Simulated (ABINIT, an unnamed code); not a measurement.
**AlOCl (Pmmn): G0W0 on several meshes in ABINIT**

Aim: the GW shift of AlOCl (Pmmn) against the k mesh.

Main program and level: ABINIT 10.8.3; PBEsol and many-body steps on it, plane waves.

**1. Set-up**

Symmetry: Pmmn, No. 59, orthorhombic system. Conventional cell: a = 3.141 Å, b = 3.619 Å, c = 7.926 Å, α = 90.00°, β = 90.00°, γ = 90.00°. Nearest to Al lie 4 O at 1.86 to 1.98 Å and 2 Cl at 2.29 Å. Nearest to Cl lie 2 Al at 2.29 Å. Nearest to O lie 4 Al at 1.86 to 1.98 Å. Farther neighbours and most contacts between anions are not listed.

The cell and positions are those that the Materials Project relaxed with its own functionals (PBE, PBE+U or r2SCAN), kept fixed.

**2. Empty states on the mesh, 4×4×2 mesh, 312 bands**

This step: ABINIT 10.8.3; DFT, PBEsol, plane waves, norm-conserving pseudopotentials.

The sums over transitions need many empty states on a uniform mesh; this step solves for them.

Contents of run.abi:

```
acell 3*1.0 Angstrom
rprim 
  3.141440150000 0.000000000000 0.000000000000
  0.000000000000 3.619023340000 0.000000000000
  0.000000000000 0.000000000000 7.925986600000
ntypat 3
znucl 13 17 8
natom 6
typat 1 1 2 2 3 3
xred 
  0.500000000000 0.000000000000 0.896373420000
  0.000000000000 0.500000000000 0.103626580000
  0.000000000000 0.000000000000 0.685550880000
  0.500000000000 0.500000000000 0.314449120000
  0.500000000000 0.500000000000 0.951388750000
  0.000000000000 0.000000000000 0.048611250000
pp_dirpath "pseudos"
pseudos "Al.upf, Cl.upf, O.upf"
ecut 36
ngkpt 4 4 2
nshiftk 1
shiftk 0 0 0
kptopt 1
chksymbreak 0
iscf -2
irdden 1
istwfk *1
nband 312
nbdbuf 28
tolwfr 1e-09
nstep 60
prtvol 0
indata_prefix "in"
outdata_prefix "out"
tmpdata_prefix "tmp"
```

On the command line:

```sh
OMP_NUM_THREADS=1 mpirun -n 4 abinit run.abi > log
```

Numbers of over 12 decimals in the logs are rounded to 6 here.

Log:

```text
.Version 10.8.3 of ABINIT. v10.8.2 released Aug 2026.

 Symmetries : space group Pm m n (# 59); Bravais oP (primitive ortho.)
[... echo of the input left out ...]
== DATASET  1 ==================================================================
-   mpi_nproc: 4, omp_nthreads: 1 (-1 if OMP is not activated)

--- !DatasetInfo
iteration_state: {dtset: 1, }
dimensions: {natom: 6, nkpt: 18, mband: 312, nsppol: 1, nspinor: 1, nspden: 1, mpw: 6344, }
cutoff_energies: {ecut:  36.0, pawecutdg:  -1.0, }
[...]
4.32675    4.32789    4.37668    4.38442    4.38453    4.41265    4.41634    4.42069
   4.42321    4.42596    4.43381    4.43505    4.43583    4.44235    4.46254    4.47510
 prteigrs : prtvol=0 or 1, do not print more k-points.

== END DATASET(S) ==============================================================
================================================================================

 -outvars: echo values of variables after computation  --------
            nband         312
             nkpt          18
          spgroup          59
 [... the other variables as echoed above ...]

 Calculation completed.
```

Wall time 10 min (4 MPI ranks of Arm Neoverse V1, shared host); peak memory 0.93 GiB.

Numbers from this step:

```yaml
gap: 5.750 eV
k_of_the_valence_top: 0.5, 0, 0
k_of_the_conduction_bottom: 0, 0, 0
least_direct_gap: 5.982 eV
k_points_computed: 18
lowest_point_of_the_top_converged_band_above_the_valence_top: 111.5275 eV
```

On this mesh the gap is 5.750 eV.

The density comes from a self-consistent run that is not shown.

**3. Screening, 4×4×2 mesh, 125 bands, screening to 141.5 eV**

The RPA dielectric matrix is built and inverted for each q.

This step: RPA screening on PBEsol, plane waves, norm-conserving pseudopotentials.

run.abi, as its differences from that of step 2:

```diff
@@ -24,10 +24,11 @@
 chksymbreak 0
-iscf -2
-irdden 1
 istwfk *1
-nband 312
-nbdbuf 28
-tolwfr 1e-09
-nstep 60
-prtvol 0
+occopt 1
+irdwfk 1
+optdriver 3
+nband 125
+ecuteps 5.2
+inclvkb 2
+awtr 1
+symchi 1
 indata_prefix "in"
```

Log:

```text
.Version 10.8.3 of ABINIT. v10.8.2 released Aug 2026.

 Symmetries : space group Pm m n (# 59); Bravais oP (primitive ortho.)
[... echo of the input left out ...]
== DATASET  1 ==================================================================
-   mpi_nproc: 4, omp_nthreads: 1 (-1 if OMP is not activated)

--- !DatasetInfo
iteration_state: {dtset: 1, }
dimensions: {natom: 6, nkpt: 18, mband: 125, nsppol: 1, nspinor: 1, nspden: 1, mpw: 6344, }
cutoff_energies: {ecut:  36.0, pawecutdg:  -1.0, }
electrons: {nelect:   3.20000000E+01, charge:   0.00000000E+00, occopt:   1.00000000E+00, tsmear:   1.00000000E-02, }

 SCREENING: Calculation of the susceptibility and dielectric matrices

 Based on a program developped by R.W. Godby, V. Olevano, G. Onida, and L. Reining.
 Incorporated in ABINIT by V. Olevano, G.-M. Rignanese, and M. Torrent.
.Using double precision arithmetic ; gwpc =  8

[... cell and pseudopotentials left out ...]
--------------------------------------------------------------------------------

 ==== K-mesh for the wavefunctions ====
 Number of points in the irreducible wedge :    18
[... list of points left out ...]
 Together with  8 symmetry operations and time-reversal symmetry
 yields    32 points in the full Brillouin Zone.

 ==== Q-mesh for the screening function ====
 Number of points in the irreducible wedge :    18
[... list of points left out ...]
 Together with  8 symmetry operations and time-reversal symmetry
 yields    32 points in the full Brillouin Zone.

 setmesh: FFT mesh size selected  =    30x   30x   60
          total number of points  =        54000

 vcoul_init : cutoff-mode = AUXILIARY_FUNCTION
 q-points for optical limit:   1
     1)      0.000010    0.000020    0.000030

- screening: taking advantage of time-reversal symmetry
- Maximum band index for partially occupied states nbvw = 16
- Remaining bands to be divided among processors   nbcw = 109
- Number of bands treated by each node ~27

 Number of electrons calculated from density =   32.0000; Expected =   32.0000
 average of density, n =  0.052624
 r_s =    1.6554
 omega_plasma =   22.1282 [eV]

 calculating chi0 at frequencies [eV] :
  1    0.000000E+00    0.000000E+00
  2    0.000000E+00    2.212817E+01

--------------------------------------------------------------------------------
  q-point number  1        q = ( 0.000000, 0.000000, 0.000000) [r.l.u.]
--------------------------------------------------------------------------------
[... chi0 elements left out ...]
 For q-point:  0.000010 0.000020 0.000030
  dielectric constant =   2.8504
  dielectric constant without local fields =   3.3261

  Average fulfillment of the sum rule on Im[epsilon] for q-point    1 :     68.00  [%]
[... wings left out ...]
  q-point number  2        q = ( 0.250000, 0.000000, 0.000000) [r.l.u.]
--------------------------------------------------------------------------------
[... chi0 elements left out ...]
  Average fulfillment of the sum rule on Im[epsilon] for q-point    2 :     72.28  [%]

 [... 16 further q-points ...]
```

Wall time 4.1 min (4 MPI ranks); peak memory 3.3 GiB.

This step gave:

```yaml
eps_infinity_with_local_fields_on_this_mesh_along_the_program_s_q_direction: 2.850
the_same_without_local_fields: 3.326
plasma_frequency: 22.13 eV
plane_waves_in_the_screening_matrix: 339
```

Local fields lower ε∞ by 14 %. On a Γ-centred mesh this coarse the value itself is usually too large, while a short band sum pulls it down.

**4. 4×4×2**

The self-energy is evaluated for the states that the input lists, and the levels follow from it, in one-shot runs by the linearised quasiparticle equation.

This step: G0W0 on PBEsol, plane waves, norm-conserving pseudopotentials.

run.abi, as its differences from that of step 3:

```diff
@@ -27,8 +27,17 @@
 irdwfk 1
-optdriver 3
+optdriver 4
 nband 125
+gwcalctyp 0
+ecutsigx 36
+symsigma 1
+nkptgw 2
+kptgw 
+  0.5000000000 0.0000000000 0.0000000000
+  0.0000000000 0.0000000000 0.0000000000
+bdgw 
+  15 18
+  15 18
 ecuteps 5.2
-inclvkb 2
-awtr 1
-symchi 1
+irdscr 1
+ppmodel 1
 indata_prefix "in"
```

Log:

```text
.Version 10.8.3 of ABINIT. v10.8.2 released Aug 2026.

 Symmetries : space group Pm m n (# 59); Bravais oP (primitive ortho.)
[... echo of the input left out ...]
== DATASET  1 ==================================================================
-   mpi_nproc: 4, omp_nthreads: 1 (-1 if OMP is not activated)

--- !DatasetInfo
iteration_state: {dtset: 1, }
dimensions: {natom: 6, nkpt: 18, mband: 125, nsppol: 1, nspinor: 1, nspden: 1, mpw: 6344, }
cutoff_energies: {ecut:  36.0, pawecutdg:  -1.0, }
electrons: {nelect:   3.20000000E+01, charge:   0.00000000E+00, occopt:   1.00000000E+00, tsmear:   1.00000000E-02, }

 SIGMA: Calculation of the GW corrections

 Based on a program developped by R.W. Godby, V. Olevano, G. Onida, and L. Reining.
 Incorporated in ABINIT by V. Olevano, G.-M. Rignanese, and M. Torrent.
.Using double precision arithmetic ; gwpc =  8

[... cell and pseudopotentials left out ...]
--------------------------------------------------------------------------------

 ==== K-mesh for the wavefunctions ====
 Number of points in the irreducible wedge :    18
[... list of points left out ...]
 Together with  8 symmetry operations and time-reversal symmetry
 yields    32 points in the full Brillouin Zone.

 ==== Q-mesh for screening function ====
 Number of points in the irreducible wedge :    18
[... list of points left out ...]
 Together with  8 symmetry operations and time-reversal symmetry
 yields    32 points in the full Brillouin Zone.

 vcoul_init : cutoff-mode = AUXILIARY_FUNCTION
 q-points for optical limit:   1
     1)      0.000010    0.000020    0.000030
 setmesh: FFT mesh size selected  =    36x   40x   81
          total number of points  =       116640

 Number of electrons calculated from density =   32.0000; Expected =   32.0000
 average of density, n =  0.052624
 r_s =    1.6554
 omega_plasma =   22.1282 [eV]

 === KS Band Gaps ===
  >>>> For spin  1
   Minimum direct gap =   5.9824 [eV], located at k-point      :   0.0000  0.0000  0.0000
   Fundamental gap    =   5.7498 [eV], Top of valence bands at :   0.5000  0.0000  0.0000
                                       Bottom of conduction at :   0.0000  0.0000  0.0000
 SIGMA fundamental parameters:
 PLASMON POLE MODEL  1
 number of plane-waves for SigmaX                 6247
 number of plane-waves for SigmaC and W            339
 number of plane-waves for wavefunctions          6247
 number of bands                                   125
 number of independent spin polarizations            1
 number of spinorial components                      1
 number of k-points in IBZ                          18
 number of q-points in IBZ                          18
 number of symmetry operations                       8
 number of k-points in BZ                           32
 number of q-points in BZ                           32
 number of frequencies for dSigma/dE                 9
 frequency step for dSigma/dE [eV]                0.25
 number of omega for Sigma on real axis              0
 max omega for Sigma on real axis  [eV]           0.00
 zcut for avoiding poles [eV]                     0.10

 EPSILON^-1 parameters (SCR file):
 dimension of the eps^-1 matrix on file            339
 dimension of the eps^-1 matrix used               339
 number of plane-waves for wavefunctions          6247
 number of bands                                   125
 number of q-points in IBZ                          18
 number of frequencies                               2
 number of real frequencies                          1
 number of imag frequencies                          1

 matrix elements of self-energy operator (all in [eV])

 Perturbative Calculation

--- !SelfEnergy_ee
iteration_state: {dtset: 1, }
kpoint     : [   0.500,    0.000,    0.000, ]
spin       : 1
KS_gap     :    6.924
QP_gap     :   10.145
Delta_QP_KS:    3.221
data: !SigmaeeData |
     Band     E0 <VxcDFT>   SigX SigC(E0)      Z dSigC/dE  Sig(E)    E-E0       E
       15   2.194 -14.573 -19.074   2.430   0.816  -0.226 -16.263  -1.690   0.503
       16   2.194 -14.573 -19.074   2.430   0.816  -0.226 -16.263  -1.690   0.503
       17   9.117 -11.582  -6.579  -3.190   0.844  -0.185 -10.051   1.531  10.648
       18   9.117 -11.582  -6.579  -3.190   0.844  -0.185 -10.051   1.531  10.648

--- !SelfEnergy_ee
iteration_state: {dtset: 1, }
kpoint     : [   0.000,    0.000,    0.000, ]
spin       : 1
KS_gap     :    5.982
QP_gap     :    8.678
Delta_QP_KS:    2.695
data: !SigmaeeData |
     Band     E0 <VxcDFT>   SigX SigC(E0)      Z dSigC/dE  Sig(E)    E-E0       E
       15   1.896 -15.169 -19.810   2.679   0.815  -0.228 -16.768  -1.598   0.297
       16   1.961 -15.735 -20.080   2.525   0.817  -0.224 -17.222  -1.487   0.474
       17   7.944 -11.467  -6.713  -3.329   0.848  -0.179 -10.259   1.208   9.151
       18   9.101 -10.147  -4.895  -3.545   0.854  -0.172  -8.690   1.457  10.558

== END DATASET(S) ==============================================================
================================================================================

 -outvars: echo values of variables after computation  --------
           etotal      0.0000000000E+00
            nband         125
             nkpt          18
          spgroup          59
 [... the other variables as echoed above ...]

 Calculation completed.
```

Elapsed: 32 s, on 4 MPI ranks; peak memory 2.9 GiB.

Numbers from this step:

```yaml
g0w0_gap_on_the_points_computed: 8.648 eV
starting_gap_on_the_mesh: 5.750 eV
k_of_the_valence_top: 0.5, 0, 0
k_of_the_conduction_bottom: 0, 0, 0
z_at_the_valence_top: 0.816
z_at_the_conduction_bottom: 0.848
least_direct_g0w0_gap_on_the_computed_points: 8.677 eV
```

The gap on the mesh goes from 5.75 eV to 8.65 eV, a correction of +2.90 eV.

**5. Empty states on the mesh, 4×4×1 mesh, 137 bands**

This step: DFT, PBEsol, plane waves, norm-conserving pseudopotentials.

run.abi, as its differences from that of step 4:

```diff
@@ -19,3 +19,3 @@
 ecut 36
-ngkpt 4 4 2
+ngkpt 4 4 1
 nshiftk 1
@@ -24,20 +24,10 @@
 chksymbreak 0
+iscf -2
+irdden 1
 istwfk *1
-occopt 1
-irdwfk 1
-optdriver 4
-nband 125
-gwcalctyp 0
-ecutsigx 36
-symsigma 1
-nkptgw 2
-kptgw 
-  0.5000000000 0.0000000000 0.0000000000
-  0.0000000000 0.0000000000 0.0000000000
-bdgw 
-  15 18
-  15 18
-ecuteps 5.2
-irdscr 1
-ppmodel 1
+nband 137
+nbdbuf 12
+tolwfr 1e-09
+nstep 60
+prtvol 0
 indata_prefix "in"
```

Log:

```text
.Version 10.8.3 of ABINIT. v10.8.2 released Aug 2026.

 Symmetries : space group Pm m n (# 59); Bravais oP (primitive ortho.)
[... echo of the input left out ...]
== DATASET  1 ==================================================================
-   mpi_nproc: 4, omp_nthreads: 1 (-1 if OMP is not activated)

--- !DatasetInfo
iteration_state: {dtset: 1, }
dimensions: {natom: 6, nkpt: 9, mband: 137, nsppol: 1, nspinor: 1, nspden: 1, mpw: 6292, }
cutoff_energies: {ecut:  36.0, pawecutdg:  -1.0, }
[...]
2.22631    2.25294    2.25471    2.26787    2.28710    2.31612    2.32931    2.33402
   2.33790    2.35412    2.36631    2.38037    2.40907    2.41214    2.42736    2.44651
   2.45113
 prteigrs : prtvol=0 or 1, do not print more k-points.

== END DATASET(S) ==============================================================
================================================================================

 -outvars: echo values of variables after computation  --------
            nband         137
             nkpt           9
          spgroup          59
 [... the other variables as echoed above ...]

 Calculation completed.
```

Elapsed: 1.7 min, on 4 MPI ranks; peak memory 0.4 GiB.

This step gave:

```yaml
gap: 5.750 eV
k_of_the_valence_top: 0.5, 0, 0
k_of_the_conduction_bottom: 0, 0, 0
least_direct_gap: 5.982 eV
k_points_computed: 9
lowest_point_of_the_top_converged_band_above_the_valence_top: 59.8452 eV
```

On this mesh the gap is 5.750 eV.

**6. Screening, 4×4×1 mesh, 125 bands, screening to 141.5 eV**

This step: RPA screening on PBEsol, plane waves, norm-conserving pseudopotentials.

run.abi, as its differences from that of step 5:

```diff
@@ -24,10 +24,11 @@
 chksymbreak 0
-iscf -2
-irdden 1
 istwfk *1
-nband 137
-nbdbuf 12
-tolwfr 1e-09
-nstep 60
-prtvol 0
+occopt 1
+irdwfk 1
+optdriver 3
+nband 125
+ecuteps 5.2
+inclvkb 2
+awtr 1
+symchi 1
 indata_prefix "in"
```

Log:

```text
.Version 10.8.3 of ABINIT. v10.8.2 released Aug 2026.

 Symmetries : space group Pm m n (# 59); Bravais oP (primitive ortho.)
[... echo of the input left out ...]
== DATASET  1 ==================================================================
-   mpi_nproc: 4, omp_nthreads: 1 (-1 if OMP is not activated)

--- !DatasetInfo
iteration_state: {dtset: 1, }
dimensions: {natom: 6, nkpt: 9, mband: 125, nsppol: 1, nspinor: 1, nspden: 1, mpw: 6292, }
cutoff_energies: {ecut:  36.0, pawecutdg:  -1.0, }
electrons: {nelect:   3.20000000E+01, charge:   0.00000000E+00, occopt:   1.00000000E+00, tsmear:   1.00000000E-02, }

 SCREENING: Calculation of the susceptibility and dielectric matrices

 Based on a program developped by R.W. Godby, V. Olevano, G. Onida, and L. Reining.
 Incorporated in ABINIT by V. Olevano, G.-M. Rignanese, and M. Torrent.
.Using double precision arithmetic ; gwpc =  8

[... cell and pseudopotentials left out ...]
--------------------------------------------------------------------------------

 ==== K-mesh for the wavefunctions ====
 Number of points in the irreducible wedge :     9
[... list of points left out ...]
 Together with  8 symmetry operations and time-reversal symmetry
 yields    16 points in the full Brillouin Zone.

 ==== Q-mesh for the screening function ====
 Number of points in the irreducible wedge :     9
[... list of points left out ...]
 Together with  8 symmetry operations and time-reversal symmetry
 yields    16 points in the full Brillouin Zone.

 setmesh: FFT mesh size selected  =    30x   30x   60
          total number of points  =        54000

 vcoul_init : cutoff-mode = AUXILIARY_FUNCTION
 q-points for optical limit:   1
     1)      0.000010    0.000020    0.000030

- screening: taking advantage of time-reversal symmetry
- Maximum band index for partially occupied states nbvw = 16
- Remaining bands to be divided among processors   nbcw = 109
- Number of bands treated by each node ~27

 Number of electrons calculated from density =   32.0000; Expected =   32.0000
 average of density, n =  0.052624
 r_s =    1.6554
 omega_plasma =   22.1282 [eV]

 calculating chi0 at frequencies [eV] :
  1    0.000000E+00    0.000000E+00
  2    0.000000E+00    2.212817E+01

--------------------------------------------------------------------------------
  q-point number  1        q = ( 0.000000, 0.000000, 0.000000) [r.l.u.]
--------------------------------------------------------------------------------
[... chi0 elements left out ...]
 For q-point:  0.000010 0.000020 0.000030
  dielectric constant =   2.8654
  dielectric constant without local fields =   3.3371

  Average fulfillment of the sum rule on Im[epsilon] for q-point    1 :     68.01  [%]
[... wings left out ...]
  q-point number  2        q = ( 0.250000, 0.000000, 0.000000) [r.l.u.]
--------------------------------------------------------------------------------
[... chi0 elements left out ...]
  Average fulfillment of the sum rule on Im[epsilon] for q-point    2 :     72.30  [%]

 [... 7 further q-points ...]
```

The job ended after 79 s (4 MPI ranks; peak memory 1.9 GiB).

This step gave:

```yaml
eps_infinity_with_local_fields_on_this_mesh_along_the_program_s_q_direction: 2.865
the_same_without_local_fields: 3.337
plasma_frequency: 22.13 eV
plane_waves_in_the_screening_matrix: 339
```

(Continued in part 2 of 2.)

[Paths, hosts, dates, memory and timing lines, banners, echoed tables and standing remarks are left out of the program output.]

[Logs are printed without paths, hosts, clocks, repeated set-up lines and the standing remarks that a program may print on its own settings, such as how far it seeks lower states.]

[Runs of the session that timed out or met a known fault of the program may be left out.]

[Hosts, paths, dates, database ids (printed as entryN), source tags and the programs' standing remarks are cut or masked in the printed files.]

[G0W0 gaps are taken among the corrected bands and points alone; a level outside them can change the order at an edge.]

[Where the unnamed code stands beside ABINIT at settings called matched, ABINIT's density can come from a denser mesh and the files from another edition; pairs whose starting gaps differed by over 0.03 eV were left out, so agreement reads better than it is.]
